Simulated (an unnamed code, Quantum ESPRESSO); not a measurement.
## Al: vibrational entropy S against temperature, fitted and tested on a withheld row

This is not the structure that Al takes at ambient pressure and room temperature (fcc); it is a model or a phase of other conditions.

System: Al, 2 Al in the cell, space group P6_3/mmc. Cell as run: a = 2.833, b = 2.833, c = 4.674 Å, angles 90.0, 90.0, 120.0°, 2 atoms.

Method: DFT PBEsol, scalar-relativistic, plane waves, PseudoDojo norm-conserving pseudopotentials (Quantum ESPRESSO 7.5). Settings shared by all rows: cutoff 40 Ry, 12×12×6 k-mesh, Methfessel-Paxton occupations, smearing width 0.02 Ry, 3×3×2 q-mesh, acoustic sum rule “crystal”, DOS mesh 18×18×10. λ is 0.43 by Gaussian broadening on the dense mesh and 0.47 by the unnamed code's sums without a broadening; neither is converged in the meshes. These are harmonic frequencies at zero temperature: anharmonic shifts and linewidths and thermal expansion are left out. The q mesh stands for a supercell only 8.5 Å across, so branches between the solved wavevectors are rough. The structure comes from a database and need not be the phase that is stable at ambient conditions.

Harmonic thermodynamic functions per atom, summed over the density of states scaled to three modes an atom; melting is ignored.

Results; the value marked ? is withheld:

```
temperature (K)  vibrational entropy S (J/mol-atom/K)
              0                                  0.00
             50                                  1.42
            100                                  7.01
            200                                 18.86
            300                                 27.71
            400                                 34.42
            500                                     ?
            600                                 44.18
            700                                 47.96
            800                                 51.24
            900                                 54.14
           1000                                 56.75
```

Q: Choose a law, fit it, and give the withheld vibrational entropy S (temperature = 500 K).

**Law.** At high temperature the harmonic entropy is S = 3R [ln(T/θ₀) + 1] + b/T², with kθ₀ the geometric mean of ħω, so S − 3R ln T is a straight line in 1/T² (3R = 24.943 J/(mol K), T in K). Only rows from 300 K up are used. In symbols, S − 3R ln T = c0 + c1 (10⁴/T²), with vibrational entropy S in J/mol-atom/K.

**Fit.** Least squares on 7 rows: the means are 0.0371096 for 10⁴/T² and -115.286 for S − 3R ln T; the sums about the means are Sxx = 0.00829651 and Sxy = 0.0816562. So c1 = Sxy/Sxx = 9.8422 and c0 = -115.286 − c1 × 0.0371096 = -115.651.

```
temperature (K)    10⁴/T²  S − 3R ln T  computed     fit  computed − fit
            300   0.11111    -114.5617     27.71  27.714          -0.004
            400    0.0625    -115.0275     34.42  34.412           0.008
            600  0.027778    -115.3812     44.18  44.184          -0.004
            700  0.020408    -115.4462     47.96  47.956           0.004
            800  0.015625    -115.4969     51.24  51.240           0.000
            900  0.012346    -115.5349     54.14  54.145          -0.005
           1000      0.01    -115.5529     56.75  56.750           0.000
```

The intercept is 3R (1 − ln θ₀), so θ₀ = exp(1 − c0/3R) = 280 K, or 195 cm⁻¹.

**Prediction.** At temperature = 500 K, 10⁴/T² = 0.04, the fit gives S − 3R ln T = -115.2573, so the law predicts 39.756 J/mol-atom/K. The computed value is 39.76 J/mol-atom/K, within one unit of its last digit of the prediction. The row lies between fitted rows, so this is an interpolation.

Measured cost of this study's runs, whether or not they are used above (PBEsol, Al, 2 atoms, k-mesh 12×12×6, cutoff 40 Ry, q-mesh 3×3×2), on shared hosts:

| program | run | hardware | wall time |
| --- | --- | --- | --- |
| Quantum ESPRESSO's ph.x | phonons by linear response | 4 MPI ranks of Arm Neoverse V1 | 4.5 min |
| Quantum ESPRESSO's matdyn.x | phonon density of states, Eliashberg function | 1 thread of Arm Neoverse V1 | 15 s |

Each time is that of one step. Some steps read the files of earlier runs, which need not all be listed here.

[Host names and launcher messages were left out of these logs when they were recorded.]

[Logs are printed without paths, hosts, clocks, repeated set-up lines and the standing remarks that a program may print on its own settings, such as how far it seeks lower states.]

[Hosts, paths, dates, database ids (printed as entryN), source tags and the programs' standing remarks are cut or masked in the printed files.]
